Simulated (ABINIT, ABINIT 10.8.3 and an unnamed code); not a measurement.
# AgCl (Pm-3m): Bethe-Salpeter spectra with ABINIT

Wanted: excitons and ε₂ of AgCl (Pm-3m), with cost.

Method: LDA and many-body steps on it, plane waves, in ABINIT 10.8.3 and the unnamed code.

## Step 1: The structure

The structure is cubic, space group Pm-3m (No. 221). The conventional cell has a = 3.434 Å, b = 3.434 Å, c = 3.434 Å, α = 90.00°, β = 90.00°, γ = 90.00°. Nearest to Ag lie 8 Cl at 2.97 Å. Nearest to Cl lie 8 Ag at 2.97 Å. Farther neighbours and most contacts between anions are not listed.

Coordinates:

```cif
data_structure
_symmetry_space_group_name_H-M 'Pm-3m'
_symmetry_Int_Tables_number 221
_cell_length_a 3.4340
_cell_length_b 3.4340
_cell_length_c 3.4340
_cell_angle_alpha 90.000
_cell_angle_beta 90.000
_cell_angle_gamma 90.000
_cell_volume 40.49
loop_
_atom_site_label
_atom_site_type_symbol
_atom_site_symmetry_multiplicity
_atom_site_Wyckoff_symbol
_atom_site_fract_x
_atom_site_fract_y
_atom_site_fract_z
_atom_site_occupancy
Ag1 Ag 1 a 0.00000 0.00000 0.00000 1
Cl1 Cl 1 b 0.50000 0.50000 0.50000 1
```

The cell and positions are those that the Materials Project relaxed with its own functionals (PBE, PBE+U or r2SCAN), kept fixed. This is not the form that AgCl usually takes at ambient conditions.

## Step 2: Empty states on the mesh, 4×4×4 mesh, 53 bands

This step: ABINIT 10.8.3; DFT, LDA, plane waves, norm-conserving pseudopotentials.

The sums over transitions need many empty states on a uniform mesh; this step solves for them.

File run.abi:

```
acell 3*1.0 Angstrom
rprim 
  3.433973000000 0.000000000000 0.000000000000
  0.000000000000 3.433973000000 0.000000000000
  0.000000000000 0.000000000000 3.433973000000
ntypat 2
znucl 47 17
natom 2
typat 1 2
xred 
  0.000000000000 0.000000000000 0.000000000000
  0.500000000000 0.500000000000 0.500000000000
pp_dirpath "pseudos"
pseudos "Ag.upf, Cl.upf"
ecut 39
ngkpt 4 4 4
nshiftk 1
shiftk 0 0 0
kptopt 1
chksymbreak 0
iscf -2
irdden 1
istwfk *1
nband 53
nbdbuf 4
tolwfr 1e-09
nstep 60
prtvol 0
indata_prefix "in"
outdata_prefix "out"
tmpdata_prefix "tmp"
```

Command:

```
OMP_NUM_THREADS=1 mpirun -n 4 abinit run.abi > log
```

Numbers of over 12 decimals in the logs are rounded to 6 here.

Output:

```text
.Version 10.8.3 of ABINIT. v10.8.2 released Aug 2026.

 Symmetries : space group Pm -3 m (#221); Bravais cP (primitive cubic)
[... echo of the input left out ...]
== DATASET  1 ==================================================================
-   mpi_nproc: 4, omp_nthreads: 1 (-1 if OMP is not activated)

--- !DatasetInfo
iteration_state: {dtset: 1, }
dimensions: {natom: 2, nkpt: 10, mband: 53, nsppol: 1, nspinor: 1, nspden: 1, mpw: 3197, }
cutoff_energies: {ecut:  39.0, pawecutdg:  -1.0, }
[...]
1.35262    1.35262    1.35262    1.35289    1.35289    1.55901    1.67940    1.67940
   1.67940    1.77228    1.77228    1.77228    1.90924    1.90924    1.90924    1.92581
   1.93620    1.93620    1.93620    2.15533    2.15668
 prteigrs : prtvol=0 or 1, do not print more k-points.

== END DATASET(S) ==============================================================
================================================================================

 -outvars: echo values of variables after computation  --------
            nband          53
             nkpt          10
          spgroup         221
 [... the other variables as echoed above ...]

 Calculation completed.
```

Elapsed: 9.5 s, on 4 MPI ranks of Intel Xeon 6975P-C (Granite Rapids), shared host; peak memory 0.34 GiB.

Numbers from this step:

| Item | Value |
| --- | --- |
| gap | 0.2732 eV |
| k of the valence top | 0.5, 0, 0 |
| k of the conduction bottom | 0, 0, 0 |
| least direct gap | 1.787 eV |
| k points computed | 10 |
| lowest point of the top converged band, above the valence top | 45.57 eV |

On this mesh the gap is 0.273 eV.

The density comes from a self-consistent run that is not shown.

## Step 3: Screening, 4×4×4 mesh, 49 bands, screening to 119.7 eV

The RPA dielectric matrix is built and inverted for each q.

This step: RPA screening on LDA, plane waves, norm-conserving pseudopotentials.

Edit run.abi of step 2 so:

```diff
@@ -20,10 +20,11 @@
 chksymbreak 0
-iscf -2
-irdden 1
 istwfk *1
-nband 53
-nbdbuf 4
-tolwfr 1e-09
-nstep 60
-prtvol 0
+occopt 1
+irdwfk 1
+optdriver 3
+nband 49
+ecuteps 4.4
+inclvkb 2
+awtr 1
+symchi 1
 indata_prefix "in"
```

Output:

```text
.Version 10.8.3 of ABINIT. v10.8.2 released Aug 2026.

 Symmetries : space group Pm -3 m (#221); Bravais cP (primitive cubic)
[... echo of the input left out ...]
== DATASET  1 ==================================================================
-   mpi_nproc: 4, omp_nthreads: 1 (-1 if OMP is not activated)

--- !DatasetInfo
iteration_state: {dtset: 1, }
dimensions: {natom: 2, nkpt: 10, mband: 49, nsppol: 1, nspinor: 1, nspden: 1, mpw: 3197, }
cutoff_energies: {ecut:  39.0, pawecutdg:  -1.0, }
[...]
--------------------------------------------------------------------------------
[... chi0 elements left out ...]
 For q-point:  0.000010 0.000020 0.000030
  dielectric constant =   8.3538
  dielectric constant without local fields =   8.7775

  Average fulfillment of the sum rule on Im[epsilon] for q-point    1 :     39.53  [%]
[... wings left out ...]
  q-point number  2        q = ( 0.250000, 0.000000, 0.000000) [r.l.u.]
--------------------------------------------------------------------------------
[... chi0 elements left out ...]
  Average fulfillment of the sum rule on Im[epsilon] for q-point    2 :     57.33  [%]

 [... 8 further q-points ...]
```

Run time: 6.3 s. Hardware: 4 MPI ranks; peak memory 0.63 GiB; 25 s of CPU time.

This step gave:

```yaml
eps_infinity_with_local_fields_on_this_mesh_along_the_program_s_q_direction: 8.354
the_same_without_local_fields: 8.777
plasma_frequency: 29.75 eV
plane_waves_in_the_screening_matrix: 123
```

Local fields lower ε∞ by 5 %. On a Γ-centred mesh this coarse the value itself is usually too large, while a short band sum pulls it down.

## Step 4: Self-energy, 4×4×4 mesh, 49 bands, screening to 119.7 eV

The self-energy is evaluated for the states that the input lists, and the levels follow from it, in one-shot runs by the linearised quasiparticle equation.

This step: G0W0 on LDA, plane waves, norm-conserving pseudopotentials.

Edit run.abi of step 3 so:

```diff
@@ -23,8 +23,17 @@
 irdwfk 1
-optdriver 3
+optdriver 4
 nband 49
+gwcalctyp 0
+ecutsigx 39
+symsigma 1
+nkptgw 2
+kptgw 
+  0.5000000000 0.0000000000 0.0000000000
+  0.0000000000 0.0000000000 0.0000000000
+bdgw 
+  12 15
+  11 16
 ecuteps 4.4
-inclvkb 2
-awtr 1
-symchi 1
+irdscr 1
+ppmodel 1
 indata_prefix "in"
```

Output:

```text
.Version 10.8.3 of ABINIT. v10.8.2 released Aug 2026.

 Symmetries : space group Pm -3 m (#221); Bravais cP (primitive cubic)
[... echo of the input left out ...]
== DATASET  1 ==================================================================
-   mpi_nproc: 4, omp_nthreads: 1 (-1 if OMP is not activated)

--- !DatasetInfo
iteration_state: {dtset: 1, }
dimensions: {natom: 2, nkpt: 10, mband: 49, nsppol: 1, nspinor: 1, nspden: 1, mpw: 3197, }
cutoff_energies: {ecut:  39.0, pawecutdg:  -1.0, }
[...]
Band     E0 <VxcDFT>   SigX SigC(E0)      Z dSigC/dE  Sig(E)    E-E0       E
[...]
15  13.687 -12.371  -7.117  -4.058   0.820  -0.219 -11.390   0.980  14.667
       16  13.687 -12.371  -7.117  -4.058   0.820  -0.219 -11.390   0.980  14.667

== END DATASET(S) ==============================================================
================================================================================

 -outvars: echo values of variables after computation  --------
           etotal      0.0000000000E+00
            nband          49
             nkpt          10
          spgroup         221
 [... the other variables as echoed above ...]

 Calculation completed.
```

Elapsed: 3.3 s, on 4 MPI ranks; peak memory 0.67 GiB.

This step gave:

```yaml
g0w0_gap_on_the_points_computed: 1.708 eV
starting_gap_on_the_mesh: 0.2732 eV
k_of_the_valence_top: 0.5, 0, 0
k_of_the_conduction_bottom: 0, 0, 0
least_direct_g0w0_gap_on_the_computed_points: 3.284 eV
```

The gap on the mesh goes from 0.27 eV to 1.71 eV, a correction of +1.43 eV.

The gap opens by 1.435 eV; the next steps shift the empty bands rigidly by 1.435 eV. The least direct G0W0 gap is 3.284 eV, so this shift leaves the direct transitions −0.06 eV off.

## Step 5: Excitons

Light makes an electron and a hole together. The Bethe-Salpeter equation adds their screened attraction and their exchange, in a window of bands around the gap.

This step: Bethe-Salpeter equation on LDA with a scissors shift, plane waves, norm-conserving pseudopotentials.

Edit run.abi of step 4 so:

```diff
@@ -23,17 +23,17 @@
 irdwfk 1
-optdriver 4
-nband 49
-gwcalctyp 0
-ecutsigx 39
-symsigma 1
-nkptgw 2
-kptgw 
-  0.5000000000 0.0000000000 0.0000000000
-  0.0000000000 0.0000000000 0.0000000000
-bdgw 
-  12 15
-  11 16
-ecuteps 4.4
+optdriver 99
+bs_calctype 1
+mbpt_sciss 1.435 eV
+bs_loband 6
+nband 16
+bs_exchange_term 1
+bs_coulomb_term 11
+bs_coupling 0
+bs_algorithm 1
+bs_freq_mesh 0 9 0.05 eV
+zcut 0.15 eV
+ecuteps 4
+ecutwfn 19.5
+inclvkb 2
 irdscr 1
-ppmodel 1
 indata_prefix "in"
```

Output:

```text
.Version 10.8.3 of ABINIT. v10.8.2 released Aug 2026.

 Symmetries : space group Pm -3 m (#221); Bravais cP (primitive cubic)
[... echo of the input left out ...]
== DATASET  1 ==================================================================
-   mpi_nproc: 4, omp_nthreads: 1 (-1 if OMP is not activated)

--- !DatasetInfo
iteration_state: {dtset: 1, }
dimensions: {natom: 2, nkpt: 10, mband: 16, nsppol: 1, nspinor: 1, nspden: 1, mpw: 1141, }
cutoff_energies: {ecut:  19.5, pawecutdg:  -1.0, }
electrons: {nelect:   2.60000000E+01, charge:   0.00000000E+00, occopt:   1.00000000E+00, tsmear:   1.00000000E-02, }

 Exciton: Calculation of dielectric properties by solving the Bethe-Salpeter equation
 in frequency domain and reciprocal space on a transitions basis set.
 Based on a program developed by L. Reining, V. Olevano, F. Sottile,
 S. Albrecht, and G. Onida. Incorporated in ABINIT by M. Giantomassi.

.Using double precision arithmetic ; gwpc =  8

[... cell and pseudopotentials left out ...]
--------------------------------------------------------------------------------

 ==== K-mesh for the wavefunctions ====
 Number of points in the irreducible wedge :    10
[... list of points left out ...]
 Together with 48 symmetry operations and time-reversal symmetry
 yields    64 points in the full Brillouin Zone.

 ==== Q-mesh for the screening function ====
 Number of points in the irreducible wedge :    10
[... list of points left out ...]
 Together with 48 symmetry operations and time-reversal symmetry
 yields    64 points in the full Brillouin Zone.

 vcoul_init : cutoff-mode = AUXILIARY_FUNCTION
 q-points for optical limit:   1
     1)      0.000010    0.000020    0.000030
 setmesh: FFT mesh size selected  =    20x   20x   20
          total number of points  =         8000

 ==== Fundamental parameters for the solution of the Bethe-Salpeter equation: ====
 Algorithm: Direct diagonalization.
 Dimension of the v, W matrices,  npweps  = 93
 Cutoff for the wavefunctions,    npwwfn  = 1141
 Number of k-points in the IBZ,   nkibz   = 10
 Highest empty band included,     nband   = 16
 === Spin UP ===
 Number of resonant transitions          1536
 Lowest occupied state                   6
 Highest occupied state                  13
 Lowest unoccupied state                 14
 Highest unoccupied state                16
 Minimum frequency [eV]           Emin    =   0.00
 Maximum frequency [eV]           Emax    =   9.00
 Frequency step [eV]              dE      =   0.05
 Lorentzian broadening [eV]       eta     =   0.15
 RPA L0 with KS energies and KS wavefunctions
 Scissors operator energy [eV] =          1.44
 Local fields effects (v term) included
 Excitonic effects (W term) included
 Full W_GG' included
 W is read from an external SCR file
 Resonant-only calculation (Hermitian case)

 Calculating epsilon_Macro(q-->0,w), along the following directions:
 q = (  1.032799  0.000000  0.000000) [r.l.u.]
 q = (  0.000000  1.032799  0.000000) [r.l.u.]
 q = (  0.000000  0.000000  1.032799) [r.l.u.]
 q = (  1.032799  0.000000  0.000000) [r.l.u.]
 q = (  0.000000  1.032799  0.000000) [r.l.u.]
 q = (  0.000000  0.000000  1.032799) [r.l.u.]
 Number of electrons calculated from density =   25.9777; Expected =   26.0000
 average of density, n =  0.095063
 r_s =    1.3592
 omega_plasma =   29.7415 [eV]

. Writing resonant excitonic Hamiltonian on file out_BSR; file size=   0.02 [Gb].
 Direct diagonalization of the resonant excitonic Hamiltonian, Matrix size= 1536
. Using LAPACK sequential version.
 Excitonic eigenvalues in eV up to n=   32
   2.87792   2.87793   2.87797   3.18083   3.18086   3.18100   3.88153   3.88160
   3.88163   3.88295   3.88323   3.88371   3.92716   3.92720   3.92728   3.94008
   3.94009   3.94011   4.16022   4.16035   4.41403   4.42532   4.43075   4.46761
   4.50330   4.50359   4.52115   4.52432   4.55147   4.81966   4.82546   4.84050

 First excitonic eigenvalue=    2.88 [eV]
 Last  excitonic eigenvalue=   15.50 [eV]

 GW  direct gap       3.22  0.00 [eV]
 EXC direct gap       2.88  0.00 [eV]
 EXC binding energy   0.34  0.00 [eV]

 Excitonic eigenvalues up to the GW energy gap [eV]
  1 (  2.88  0.00)
  2 (  2.88  0.00)
  3 (  2.88  0.00)
  4 (  3.18  0.00)
  5 (  3.18  0.00)
  6 (  3.18  0.00)

 Macroscopic dielectric function:
 omega [eV] <KS_RPA_nlf>  <GW_RPA_nlf>  <BSE>
   0.0000   7.8673   0.0000   5.8605   0.0000   6.5351   0.0000
   0.0500   7.8695   0.0130   5.8610   0.0031   6.5360   0.0048
   0.1000   7.8759   0.0262   5.8626   0.0062   6.5384   0.0097
   0.1500   7.8866   0.0395   5.8652   0.0094   6.5424   0.0146
   0.2000   7.9016   0.0531   5.8688   0.0125   6.5480   0.0195
   0.2500   7.9212   0.0671   5.8735   0.0157   6.5553   0.0245
   0.3000   7.9454   0.0815   5.8792   0.0189   6.5642   0.0296
   0.3500   7.9744   0.0966   5.8860   0.0221   6.5748   0.0347
   0.4000   8.0084   0.1125   5.8939   0.0254   6.5872   0.0399
   0.4500   8.0476   0.1292   5.9028   0.0288   6.6012   0.0452

 Writing KS-RPA macroscopic dielectric function without local fields to file: out_RPA_NLF_MDF
 Writing GW-RPA macroscopic dielectric function without local fields to file: out_GW_NLF_MDF
 Writing EXC Macroscopic dielectric function to file: out_EXC_MDF

== END DATASET(S) ==============================================================
================================================================================

 -outvars: echo values of variables after computation  --------
           etotal      0.0000000000E+00
            nband          16
             nkpt          10
          spgroup         221
 [... the other variables as echoed above ...]

 Calculation completed.
```

The job ended after 23 s (4 MPI ranks; peak memory 0.39 GiB).

Numbers from this step:

| Property | Result |
| --- | --- |
| direct gap of the transition levels | 3.222 eV |
| transitions in the window | 1536 |
| first strong exciton (over a fiftieth of the strongest listed) | 2.878 eV |
| lowest state | 2.878 eV |
| binding of the lowest state below the direct gap | 0.3441 eV |
| Coulomb term of one mesh cell | 0.3564 eV |

The binding is 0.97 times the screened Coulomb term of one mesh cell (0.36 eV), so it is not shown settled.

The lowest state lies at 2.878 eV, 0.344 eV under the direct gap.

Lines within 3 meV are set at the lowest of them, and the highest group, which the list may cut short, is left out. Exciton lines, with heights relative to the strongest:

```
position (eV)  lines merged  oscillator strength, relative
        2.878             3                             91
        3.181             3                            0.0
        3.881             6                            100
        3.927             3                            0.0
```

The ε₂ has structure finer than the step of the table below, so its rows give means over 0.25 eV, whole bins alone (the curve runs from 0 to 9 eV). Peaks (eV: height): BSE 2.900: 14.5, 3.900: 16.1, 5.700: 8.23, 6.900: 6.22, 7.800: 10.4; no electron-hole interaction 3.200: 11.0, 4.250: 15.0, 6.050: 9.37, 8.300: 12.9; Kohn-Sham, no shift 1.800: 11.1, 2.800: 14.6, 4.650: 9.36, 6.850: 13.0, 8.000: 7.78, 8.850: 5.36.

Mean over the three Cartesian directions of q; broadening 0.15 eV; transition window only. Limits: finite bands, cutoff and mesh; d shell near the gap, gap tends to lie low; no spin-orbit coupling; coarse k mesh; exciton not shown settled in the k mesh. The ε₂ by photon energy; means over each step:

```
photon energy (eV)     BSE  no electron-hole interaction  Kohn-Sham, no shift
              0.25  0.0246                        0.0157               0.0677
              0.50  0.0509                        0.0323                0.149
              0.75  0.0810                        0.0505                0.265
              1.00   0.118                        0.0717                0.473
              1.25   0.166                        0.0977                0.966
              1.50   0.235                         0.132                 2.86
              1.75   0.344                         0.179                 8.99
              2.00   0.541                         0.249                 4.69
              2.25   0.978                         0.370                 2.18
              2.50    2.39                         0.611                 3.49
              2.75    9.07                          1.26                 11.2
              3.00    9.50                          4.18                 7.36
              3.25    3.21                          9.17                 2.30
              3.50    3.30                          3.47                 1.62
              3.75    10.1                          2.23                 2.76
              4.00    10.5                          4.75                 4.79
              4.25    3.06                          12.3                 6.68
              4.50    1.73                          5.17                 7.83
              4.75    2.21                          1.96                 7.26
              5.00    4.63                          1.72                 4.45
              5.25    6.95                          3.45                 4.31
              5.50    7.46                          5.21                 2.85
              5.75    7.15                          6.86                 4.05
              6.00    4.15                          8.44                 5.61
              6.25    4.58                          6.08                 5.22
              6.50    3.25                          4.63                 5.73
              6.75    4.77                          3.72                 10.6
              7.00    5.94                          3.07                 9.43
              7.25    4.97                          4.39                 4.33
              7.50    5.12                          5.85                 2.86
              7.75    9.25                          5.04                 4.27
              8.00    7.43                          6.51                 7.16
              8.25    4.84                          11.6                 3.90
              8.50    3.04                          7.83                 2.63
              8.75    4.25                          3.57                 4.27
```

(Continued in part 2 of 4.)

[Paths, hosts, dates, memory and timing lines, banners, echoed tables and standing remarks are left out of the program output.]

[Logs are printed without paths, hosts, clocks, repeated set-up lines and the standing remarks that a program may print on its own settings, such as how far it seeks lower states.]

[Runs of the session that timed out or met a known fault of the program may be left out.]

[Hosts, paths, dates, database ids (printed as entryN), source tags and the programs' standing remarks are cut or masked in the printed files.]

[G0W0 gaps are taken among the corrected bands and points alone; a level outside them can change the order at an edge.]

[Where the unnamed code stands beside ABINIT at settings called matched, ABINIT's density can come from a denser mesh and the files from another edition; pairs whose starting gaps differed by over 0.03 eV were left out, so agreement reads better than it is.]
